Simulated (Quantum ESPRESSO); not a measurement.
# Li2O (Fm-3m): phonons by level of theory, part 6 of 7

Wanted: the same phonon run on Li2O (Fm-3m) at several levels.

Quantum ESPRESSO 7.5; DFT LDA, scalar-relativistic, plane waves, PseudoDojo norm-conserving pseudopotentials.

So far, mean static dielectric tensor (ions relaxed, fixed cell): step 6 (zone-centre analysis) 6.89; step 11 (PBE PseudoDojo norm-conserving, cell volume +9.0 %) 7.76; step 18 (PBE D3(BJ) GBRV ultrasoft, cell volume +2.1 %, cutoff 45 Ry) 6.84; step 24 (Wu-Cohen GBRV ultrasoft, cell volume +6.8 %, cutoff 45 Ry) 7.45.

## (27) Relaxation, vdW-DF-cx, GBRV ultrasoft

The potential files stay those of the level before; they were made for another functional, which input_dft overrides.

This step: DFT vdW-DF-cx, scalar-relativistic, plane waves, GBRV ultrasoft pseudopotentials (Quantum ESPRESSO 7.5).

The input, relax.in:

```
&control
   calculation = 'vc-relax'
   prefix = 'x'
   outdir = './tmp'
   pseudo_dir = './pseudo'
   tprnfor = .true.
   tstress = .true.
   forc_conv_thr = 2.0d-05
   etot_conv_thr = 1.0d-07
   nstep = 40
/
&system
   ibrav = 2
   celldm(1) = 8.48694085
   nat = 3
   ntyp = 2
   ecutwfc = 54
   ecutrho = 324.0
   input_dft = 'vdw-df-cx'
   occupations = 'fixed'
   nbnd = 8
/
&electrons
   conv_thr = 1.0d-11
   mixing_beta = 0.7
   electron_maxstep = 100
/
&ions
/
&cell
   press_conv_thr = 0.2
/
ATOMIC_SPECIES
 Li      6.9400  Li.upf
 O      15.9990  O.upf
ATOMIC_POSITIONS crystal
 Li     0.750000000   0.750000000   0.750000000
 Li     0.250000000   0.250000000   0.250000000
 O      0.000000000   0.000000000   0.000000000
K_POINTS automatic
 10 10 10 0 0 0
```

Run with:

```sh
> OMP_NUM_THREADS=1 mpirun -n 4 pw.x -nk 4 -in relax.in > relax.out
```

Log:

```text
[banners, grids, parts of the stress and lines that vanish by symmetry left out]
[banner, memory and clock lines left out]
Program PWSCF v.7.5

[...]
Exchange-correlation= VDW-DF-CX
                           (   1   4  27   0   1   0   0)
[...]
kinetic-energy cutoff     =      54.0000  Ry
     charge density cutoff     =     324.0000  Ry
     scf convergence threshold =      1.0E-11
[...]
energy convergence thresh.=      1.0E-07
     force convergence thresh. =      2.0E-05
     press convergence thresh. =      2.0E-01
     Exchange-correlation= VDW-DF-CX
                           (   1   4  27   0   1   0   0)
[...]
48 Sym. Ops., with inversion, found
[...]
number of k points=    47
[...]
End of self-consistent calculation
[...]
highest occupied, lowest unoccupied level (ev):     3.3600    8.5377
[...]
scf convergence threshold =      1.0E-13
[...]
press convergence thresh. =      2.0E-01
     Exchange-correlation= VDW-DF-CX
                           (   1   4  27   0   1   0   0)
[...]
48 Sym. Ops., with inversion, found
[...]
number of k points=    47
[...]
c_bands:  1 eigenvalues not converged
[...]
End of self-consistent calculation
[...]
highest occupied, lowest unoccupied level (ev):     2.7069    7.7137
!    total energy              =     -61.46305313 Ry
[...]
convergence has been achieved in  13 iterations
[...]
atom    1 type  1   force =     0.00000000    0.00000000    0.00000000
     atom    2 type  1   force =    -0.00000000   -0.00000000   -0.00000000
     atom    3 type  2   force =     0.00000000    0.00000000    0.00000000
     Total force =     0.000000     Total SCF correction =     0.000000
[...]
total   stress  (Ry/bohr**3)                   (kbar)     P=        0.25
[...]
XML data file, charge density, pseudopotentials, collected wavefunctions
```

Elapsed: 34 s, on 4 MPI ranks of Arm Neoverse V2, shared host.

The steps of the relaxation:

| step | energy less that of the first step (eV) | largest force (eV/Å) | pressure (GPa) | volume (Å³) |
| --- | --- | --- | --- | --- |
| 1 | 0.0000 | 0.0000 | 8.72 | 22.65 |
| 2 | -0.0408 | 0.0000 | 4.24 | 23.67 |
| 3 | -0.0560 | 0.0000 | 0.49 | 24.72 |
| 4 | -0.0562 | 0.0000 | 0.03 | 24.87 |
| 5 | -0.0562 | 0.0000 | 0.00 | 24.88 |
| 6 | -0.0586 | 0.0000 | 0.03 | 24.88 |

| conventional cell, symmetrised | before | after | change |
| --- | --- | --- | --- |
| a (Å) | 4.491 | 4.634 | +3.2 % |
| b (Å) | 4.491 | 4.634 | +3.2 % |
| c (Å) | 4.491 | 4.634 | +3.2 % |
| volume (Å³/atom) | 7.55 | 8.29 | +9.9 % |

The relaxed structure:

```
Li O
1.0
    -2.31706    0.00000    2.31706
     0.00000    2.31706    2.31706
    -2.31706    2.31706    0.00000
Li O
2 1
Direct
  0.75000 0.75000 0.75000
  0.25000 0.25000 0.25000
  0.00000 0.00000 0.00000
```

Numbers from this step:

- volume per atom: 8.293 Å³
- pressure: 0.02500 GPa
- gap on the k-mesh: 5.007 eV

The volume changes by +9.9 % from the cell with which this run began.

## (28) Ground state, vdW-DF-cx, GBRV ultrasoft

The input, scf.in:

```
&control
   calculation = 'scf'
   prefix = 'x'
   outdir = './tmp'
   pseudo_dir = './pseudo'
   tprnfor = .true.
   tstress = .true.
/
&system
   ibrav = 2
   celldm(1) = 8.75722632
   nat = 3
   ntyp = 2
   ecutwfc = 45.0
   ecutrho = 270.0
   input_dft = 'vdw-df-cx'
   occupations = 'fixed'
   nbnd = 8
/
&electrons
   conv_thr = 1.0d-12
   mixing_beta = 0.7
   electron_maxstep = 100
/
ATOMIC_SPECIES
 Li      6.9400  Li.upf
 O      15.9990  O.upf
ATOMIC_POSITIONS crystal
 Li     0.750000000   0.750000000   0.750000000
 Li     0.250000000   0.250000000   0.250000000
 O      0.000000000   0.000000000   0.000000000
K_POINTS automatic
 12 12 12 0 0 0
```

Run with:

```sh
> OMP_NUM_THREADS=1 mpirun -n 4 pw.x -nk 4 -in scf.in > scf.out
```

Log:

```text
[banners, grids, parts of the stress and lines that vanish by symmetry left out]
[banner, memory and clock lines left out]
Program PWSCF v.7.5

[...]
Exchange-correlation= VDW-DF-CX
                           (   1   4  27   0   1   0   0)
[...]
kinetic-energy cutoff     =      45.0000  Ry
     charge density cutoff     =     270.0000  Ry
     scf convergence threshold =      1.0E-12
[...]
Exchange-correlation= VDW-DF-CX
                           (   1   4  27   0   1   0   0)
[...]
48 Sym. Ops., with inversion, found
[...]
number of k points=    72
[...]
End of self-consistent calculation
[...]
highest occupied, lowest unoccupied level (ev):     2.7075    7.7142
!    total energy              =     -61.46259521 Ry
[...]
convergence has been achieved in  14 iterations
[...]
atom    1 type  1   force =     0.00000000   -0.00000000    0.00000000
     atom    2 type  1   force =     0.00000000    0.00000000    0.00000000
     atom    3 type  2   force =     0.00000000    0.00000000    0.00000000
     Total force =     0.000000     Total SCF correction =     0.000000
[...]
total   stress  (Ry/bohr**3)                   (kbar)     P=        0.97
[...]
XML data file, charge density, pseudopotentials, collected wavefunctions
```

Elapsed: 19 s, on 4 MPI ranks; 76 s of CPU time.

Numbers from this step:

```yaml
pressure: 0.09700 GPa
```

## (29) Zone-centre response, vdW-DF-cx, GBRV ultrasoft

It starts from a fresh copy of the ground state of step 28.

The input, ph.in:

```
phonons
&inputph
   prefix = 'x'
   outdir = './tmp'
   fildyn = 'g.dyn'
   tr2_ph = 1.0d-18
   epsil = .true.
/
0.000000000000 0.000000000000 0.000000000000
```

Run with:

```sh
> OMP_NUM_THREADS=1 mpirun -n 4 ph.x -nk 4 -in ph.in > ph.out
```

Log:

```text
[banners, grids, parts of the stress and lines that vanish by symmetry left out]
[banner, memory and clock lines left out]
Program PHONON v.7.5

[...]
Exchange-correlation= VDW-DF-CX
                           (   1   4  27   0   1   0   0)
[...]
kinetic-energy cut-off    =      45.0000  Ry
     charge density cut-off    =     270.0000  Ry
     convergence threshold     =      1.0E-18
[...]
Exchange-correlation= VDW-DF-CX
                           (   1   4  27   0   1   0   0)
[...]
q = (   0.0000000   0.0000000   0.0000000 )
     49 Sym.Ops. (with q -> -q+G )
     G cutoff =  524.4900  (  12627 G-vectors)     FFT grid: ( 36, 36, 36)
     G cutoff =  349.6600  (   6855 G-vectors)  smooth grid: ( 27, 27, 27)
     number of k points=    72
[...]
Mode symmetry, O_h (m-3m)  point group:
[...]
Dielectric constant
[...]
End of electric fields calculation
          Dielectric constant in cartesian axis
[...]
Effective charges Sum: Mean:       -0.02183
[...]
Effective charges (d Force / dE) in cartesian axis with asr applied:
           atom    1  Li    Mean Z*:        0.90148
[...]
atom    2  Li    Mean Z*:        0.90148
[...]
atom    3  O     Mean Z*:       -1.80296
[...]
q = (    0.000000000   0.000000000   0.000000000 )
[...]
freq (    1) =       1.767216 [THz] =      58.947989 [cm-1]
     freq (    2) =       1.767216 [THz] =      58.947989 [cm-1]
     freq (    3) =       1.767216 [THz] =      58.947989 [cm-1]
     freq (    4) =      13.145790 [THz] =     438.496346 [cm-1]
     freq (    5) =      13.145790 [THz] =     438.496346 [cm-1]
     freq (    6) =      13.145790 [THz] =     438.496346 [cm-1]
     freq (    7) =      15.979674 [THz] =     533.024538 [cm-1]
     freq (    8) =      15.979674 [THz] =     533.024538 [cm-1]
     freq (    9) =      15.979674 [THz] =     533.024538 [cm-1]
[...]
Mode symmetry, O_h (m-3m)  point group:
     freq (   1-   3) =         58.9  [cm-1]   --> T_1u G_15  G_4- I
     freq (   4-   6) =        438.5  [cm-1]   --> T_1u G_15  G_4- I
     freq (   7-   9) =        533.0  [cm-1]   --> T_2g G_25' G_5+ R
```

The job ended after 1.7 min (4 MPI ranks).

Numbers from this step:

```
miss of the charge sum rule                                       : 0.02184 e
largest acoustic frequency at the zone centre before the sum rule : 58.95 cm⁻¹
highest optical zone-centre mode (no LO-TO term)                  : 533.0 cm⁻¹
lowest optical zone-centre mode                                   : 438.5 cm⁻¹
mean high-frequency dielectric constant                           : 2.902
largest Born charge in size (third of the trace)                  : 1.810 e
```

Born charge (rows field, columns displacement), before the sum rule (e), principal values of the symmetric part by kind of site:

| atom | atoms with these values | low | middle | high | mean |
| --- | --- | --- | --- | --- | --- |
| Li1 | 2 | 0.89 | 0.89 | 0.89 | 0.89 |
| O3 | 1 | -1.81 | -1.81 | -1.81 | -1.81 |

In full for O3:

```
-1.81  0.00  0.00
 0.00 -1.81  0.00
 0.00  0.00 -1.81
```

The acoustic modes at Γ come out as far as 59.0 cm⁻¹ from zero, where they should vanish, a sizeable error of basis and grid or of the response kernel of this functional; the Born charges miss their sum rule by 0.022 e, which is fair.

## (30) Zone-centre analysis, vdW-DF-cx, GBRV ultrasoft

The input, dynmat.in:

```
&input
   fildyn = 'g.dyn'
   asr = 'simple'
   fileig = 'dynmat.eig'
   lperm = .true.
/
```

Run with:

```sh
> dynmat.x -in dynmat.in > dynmat.out
```

Log:

```text
[banners, grids, parts of the stress and lines that vanish by symmetry left out]
[banner, memory and clock lines left out]
Program DYNMAT v.7.5

     Reading Dynamical Matrix from file g.dyn
     ...Force constants read
     ...epsilon and Z* read
     A direction for q was not specified:TO-LO splitting will be absent

     Polarizability (A^3 units)
     multiply by 0.612051 for Clausius-Mossotti correction
         3.764794   -0.000000    0.000000
        -0.000000    3.764794    0.000000
[...]
IR activities are in (D/A)^2/amu units

# mode   [cm-1]    [THz]      IR
    1     -0.00   -0.0000    0.0000
    2     -0.00   -0.0000    0.0000
[...]
8    526.21   15.7753    0.0000
    9    526.21   15.7753    0.0000

Electronic dielectric permittivity tensor (relative, adimensional)
[...]
... with zone-center polar mode contributions
[...]
-0.000000    7.498134    0.000000
         0.000000    0.000000    7.498134

[end of the log left out, with the tail of the file of modes that dynmat.x writes under the same name]
```

Elapsed: 0.47 s, on 1 thread.

This step gave:

```yaml
highest_optical_zone_centre_mode_no_lo_to_term: 526.2 cm⁻¹
lowest_optical_zone_centre_mode: 433.8 cm⁻¹
mean_static_dielectric_constant: 7.498
```

Unit eigenvectors of the mass-weighted matrix after the sum rule; no LO-TO term. The modes at Γ (shares of kinetic energy by element, %):

| mode | frequency (cm⁻¹) | symmetry | Li % | O % |
| --- | --- | --- | --- | --- |
| 1 | 0.0 | acoustic | 46 | 54 |
| 2 | 0.0 | acoustic | 46 | 54 |
| 3 | 0.0 | acoustic | 46 | 54 |
| 4 | 433.8 | T1u | 54 | 46 |
| 5 | 433.8 | T1u | 54 | 46 |
| 6 | 433.8 | T1u | 54 | 46 |
| 7 | 526.2 | T2g | 100 | 0 |
| 8 | 526.2 | T2g | 100 | 0 |
| 9 | 526.2 | T2g | 100 | 0 |

With vdW-DF-cx and GBRV ultrasoft the highest optical mode lies at 526 cm⁻¹, -6.5 % from the first level, in a cell 9.9 % larger.

## (31) Check by a frozen phonon, vdW-DF-cx, GBRV ultrasoft

The atoms are moved along one mode, by 0.015 Å at most in any Cartesian component, and the restoring forces give its frequency without the response code: a check of the response kernel of this functional.

The input, frozen.in:

```
&control
   calculation = 'scf'
   prefix = 'x'
   outdir = './tmp'
   pseudo_dir = './pseudo'
   tprnfor = .true.
/
&system
   ibrav = 2
   celldm(1) = 8.75722632
   nat = 3
   ntyp = 2
   ecutwfc = 45.0
   ecutrho = 270.0
   input_dft = 'vdw-df-cx'
   occupations = 'fixed'
   nbnd = 8
/
&electrons
   conv_thr = 1.0d-11
   mixing_beta = 0.7
   electron_maxstep = 100
/
ATOMIC_SPECIES
 Li      6.9400  Li.upf
 O      15.9990  O.upf
ATOMIC_POSITIONS crystal
 Li     0.746141316   0.753858684   0.752615030
 Li     0.253858684   0.246141316   0.247384970
 O      0.000000000   0.000000000   0.000000000
K_POINTS automatic
 12 12 12 0 0 0
```

Run with:

```sh
> OMP_NUM_THREADS=1 mpirun -n 4 pw.x -nk 4 -in frozen.in > frozen.out
```

Log:

```text
[banners, grids, parts of the stress and lines that vanish by symmetry left out]
[banner, memory and clock lines left out]
Program PWSCF v.7.5

[...]
Exchange-correlation= VDW-DF-CX
                           (   1   4  27   0   1   0   0)
[...]
kinetic-energy cutoff     =      45.0000  Ry
     charge density cutoff     =     270.0000  Ry
     scf convergence threshold =      1.0E-11
[...]
Exchange-correlation= VDW-DF-CX
                           (   1   4  27   0   1   0   0)
[...]
2 Sym. Ops., with inversion, found
[...]
number of k points=   868
[...]
End of self-consistent calculation
[...]
highest occupied, lowest unoccupied level (ev):     2.7353    7.7138
!    total energy              =     -61.46247401 Ry
[...]
convergence has been achieved in  11 iterations
[...]
atom    1 type  1   force =    -0.00079143   -0.00412576    0.00001956
     atom    2 type  1   force =     0.00079143    0.00412576   -0.00001956
     atom    3 type  2   force =     0.00000000    0.00000000    0.00000000
     Total force =     0.005941     Total SCF correction =     0.000000

     XML data file, charge density, pseudopotentials, collected wavefunctions
```

The job ended after 45 s (4 MPI ranks).

This step gave:

```yaml
gap_on_the_k_mesh: 4.979 eV
frequency_from_the_forces: 526.4 cm⁻¹
frequency_from_linear_response: 526.2 cm⁻¹
```

The forces give 526.4 cm⁻¹ against 526.2 cm⁻¹ from linear response after the sum rule and 533.0 cm⁻¹ before it.

## (32) A frozen mode, vdW-DF-cx, GBRV ultrasoft

The atoms are moved along one mode, by 0.015 Å at most in any Cartesian component, and the restoring forces give its frequency without the response code: a check of the response kernel of this functional.

Edit frozen.in of step 31 so:

```diff
@@ -27,5 +27,5 @@
 ATOMIC_POSITIONS crystal
- Li     0.746141316   0.753858684   0.752615030
- Li     0.253858684   0.246141316   0.247384970
- O      0.000000000   0.000000000   0.000000000
+ Li     0.753236857   0.746763143   0.753236857
+ Li     0.253236857   0.246763143   0.253236857
+ O     -0.002808407   0.002808407  -0.002808407
 K_POINTS automatic
```

Log:

```text
[banners, grids, parts of the stress and lines that vanish by symmetry left out]
[banner, memory and clock lines left out]
Program PWSCF v.7.5

[...]
Exchange-correlation= VDW-DF-CX
                           (   1   4  27   0   1   0   0)
[...]
kinetic-energy cutoff     =      45.0000  Ry
     charge density cutoff     =     270.0000  Ry
     scf convergence threshold =      1.0E-11
[...]
Exchange-correlation= VDW-DF-CX
                           (   1   4  27   0   1   0   0)
[...]
8 Sym. Ops. (no inversion) found
[...]
number of k points=   163
[...]
End of self-consistent calculation
[...]
highest occupied, lowest unoccupied level (ev):     2.7083    7.7130
!    total energy              =     -61.46244688 Ry
[...]
convergence has been achieved in  12 iterations
[...]
atom    1 type  1   force =     0.00280187    0.00000000    0.00000000
     atom    2 type  1   force =     0.00280187    0.00000000    0.00000000
     atom    3 type  2   force =    -0.00560374   -0.00000000    0.00000000
     Total force =     0.006863     Total SCF correction =     0.000000

     XML data file, charge density, pseudopotentials, collected wavefunctions
```

The job ended after 22 s (4 MPI ranks; 86 s of CPU time).

This step gave:

```yaml
gap_on_the_k_mesh: 5.005 eV
frequency_from_the_forces: 433.8 cm⁻¹
frequency_from_linear_response: 433.8 cm⁻¹
```

The forces give 433.8 cm⁻¹ against 433.8 cm⁻¹ from linear response after the sum rule and 438.5 cm⁻¹ before it.

## (33) Relaxing the cell and atoms, LDA, JTH PAW

The potential files change with the level, under the same file names as before.

This step: DFT LDA, scalar-relativistic, plane waves, JTH PAW pseudopotentials (Quantum ESPRESSO 7.5).

Edit relax.in of step 27 so:

```diff
@@ -16,5 +16,4 @@
    ntyp = 2
-   ecutwfc = 54
-   ecutrho = 324.0
-   input_dft = 'vdw-df-cx'
+   ecutwfc = 60
+   ecutrho = 300.0
    occupations = 'fixed'
```

Run with:

```sh
> OMP_NUM_THREADS=1 mpirun -n 4 pw.x -nk 4 -in relax.in > relax.out
```

Log:

```text
[banners, grids, parts of the stress and lines that vanish by symmetry left out]
[banner, memory and clock lines left out]
Program PWSCF v.7.5

[...]
kinetic-energy cutoff     =      60.0000  Ry
     charge density cutoff     =     300.0000  Ry
     scf convergence threshold =      1.0E-11
[...]
energy convergence thresh.=      1.0E-07
     force convergence thresh. =      2.0E-05
     press convergence thresh. =      2.0E-01
     Exchange-correlation= SLA PW NOGX NOGC
                           (   1   4   0   0   0   0   0)
[...]
48 Sym. Ops., with inversion, found
[...]
number of k points=    47
[...]
End of self-consistent calculation
[...]
highest occupied, lowest unoccupied level (ev):     3.1530    8.0993
!    total energy              =     -70.65977712 Ry
[...]
convergence has been achieved in  12 iterations
[...]
charge density cutoff     =     300.0000  Ry
     scf convergence threshold =      1.0E-13
[...]
press convergence thresh. =      2.0E-01
     Exchange-correlation= SLA PW NOGX NOGC
                           (   1   4   0   0   0   0   0)
[...]
48 Sym. Ops., with inversion, found
[...]
number of k points=    47
[...]
End of self-consistent calculation
[...]
highest occupied, lowest unoccupied level (ev):     3.0871    8.0181
!    total energy              =     -70.65986095 Ry
[...]
convergence has been achieved in  14 iterations
[...]
atom    1 type  1   force =     0.00000000    0.00000000   -0.00000000
     atom    2 type  1   force =     0.00000000    0.00000000    0.00000000
     atom    3 type  2   force =    -0.00000000   -0.00000000    0.00000000
     Total force =     0.000000     Total SCF correction =     0.000000
[...]
total   stress  (Ry/bohr**3)                   (kbar)     P=        0.18
[...]
XML data file, charge density, pseudopotentials, collected wavefunctions
```

Run time: 11 s. Hardware: 4 MPI ranks; 43 s of CPU time.

The steps of the relaxation:

| step | energy less that of the first step (eV) | largest force (eV/Å) | pressure (GPa) | volume (Å³) |
| --- | --- | --- | --- | --- |
| 1 | 0.0000 | 0.0000 | 0.87 | 22.65 |
| 2 | -0.0004 | 0.0000 | 0.43 | 22.75 |
| 3 | -0.0005 | 0.0000 | 0.01 | 22.85 |
| 4 | -0.0005 | 0.0000 | 0.00 | 22.85 |
| 5 | -0.0011 | 0.0000 | 0.02 | 22.85 |

| conventional cell, symmetrised | before | after | change |
| --- | --- | --- | --- |
| a (Å) | 4.491 | 4.504 | +0.3 % |
| b (Å) | 4.491 | 4.504 | +0.3 % |
| c (Å) | 4.491 | 4.504 | +0.3 % |
| volume (Å³/atom) | 7.55 | 7.62 | +0.9 % |

Final coordinates:

```cif
data_structure
_symmetry_space_group_name_H-M 'P 1'
_symmetry_Int_Tables_number 1
_cell_length_a 3.1850
_cell_length_b 3.1850
_cell_length_c 3.1850
_cell_angle_alpha 60.000
_cell_angle_beta 60.000
_cell_angle_gamma 60.000
_cell_volume 22.85
loop_
_atom_site_label
_atom_site_type_symbol
_atom_site_fract_x
_atom_site_fract_y
_atom_site_fract_z
_atom_site_occupancy
Li1 Li 0.75000 0.75000 0.75000 1
Li2 Li 0.25000 0.25000 0.25000 1
O3 O 0.00000 0.00000 0.00000 1
```

Read from the output:

```
volume per atom   : 7.615 Å³
pressure          : 0.018 GPa
gap on the k-mesh : 4.931 eV
```

The volume changes by +0.9 % from the cell with which this run began.

## (34) Self-consistent run for the response, LDA, JTH PAW

Edit scf.in of step 28 so:

```diff
@@ -10,8 +10,7 @@
    ibrav = 2
-   celldm(1) = 8.75722632
+   celldm(1) = 8.51186942
    nat = 3
    ntyp = 2
-   ecutwfc = 45.0
-   ecutrho = 270.0
-   input_dft = 'vdw-df-cx'
+   ecutwfc = 50.0
+   ecutrho = 250.0
    occupations = 'fixed'
```

Run with:

```sh
> OMP_NUM_THREADS=1 mpirun -n 4 pw.x -nk 4 -in scf.in > scf.out
```

Log:

```text
[banners, grids, parts of the stress and lines that vanish by symmetry left out]
[banner, memory and clock lines left out]
Program PWSCF v.7.5

[...]
kinetic-energy cutoff     =      50.0000  Ry
     charge density cutoff     =     250.0000  Ry
     scf convergence threshold =      1.0E-12
[...]
Exchange-correlation= SLA PW NOGX NOGC
                           (   1   4   0   0   0   0   0)
[...]
48 Sym. Ops., with inversion, found
[...]
number of k points=    72
[...]
End of self-consistent calculation
[...]
highest occupied, lowest unoccupied level (ev):     3.0882    8.0182
!    total energy              =     -70.65805017 Ry
[...]
convergence has been achieved in  12 iterations
[...]
atom    1 type  1   force =     0.00000000    0.00000000   -0.00000000
     atom    2 type  1   force =     0.00000000   -0.00000000    0.00000000
     atom    3 type  2   force =     0.00000000   -0.00000000    0.00000000
     Total force =     0.000000     Total SCF correction =     0.000000
[...]
total   stress  (Ry/bohr**3)                   (kbar)     P=       -3.17
[...]
XML data file, charge density, pseudopotentials, collected wavefunctions
```

Run time: 3.6 s. Hardware: 4 MPI ranks.

This step gave:

| Property | Result |
| --- | --- |
| pressure | -0.317 GPa |
| gap on the k-mesh | 4.93 eV |

(Continued in part 7 of 7.)

[Host names and launcher messages were left out of these logs when they were recorded.]

[Logs are printed without paths, hosts, clocks, repeated set-up lines and the standing remarks that a program may print on its own settings, such as how far it seeks lower states.]

[Hosts, paths, dates, database ids (printed as entryN), source tags and the programs' standing remarks are cut or masked in the printed files.]
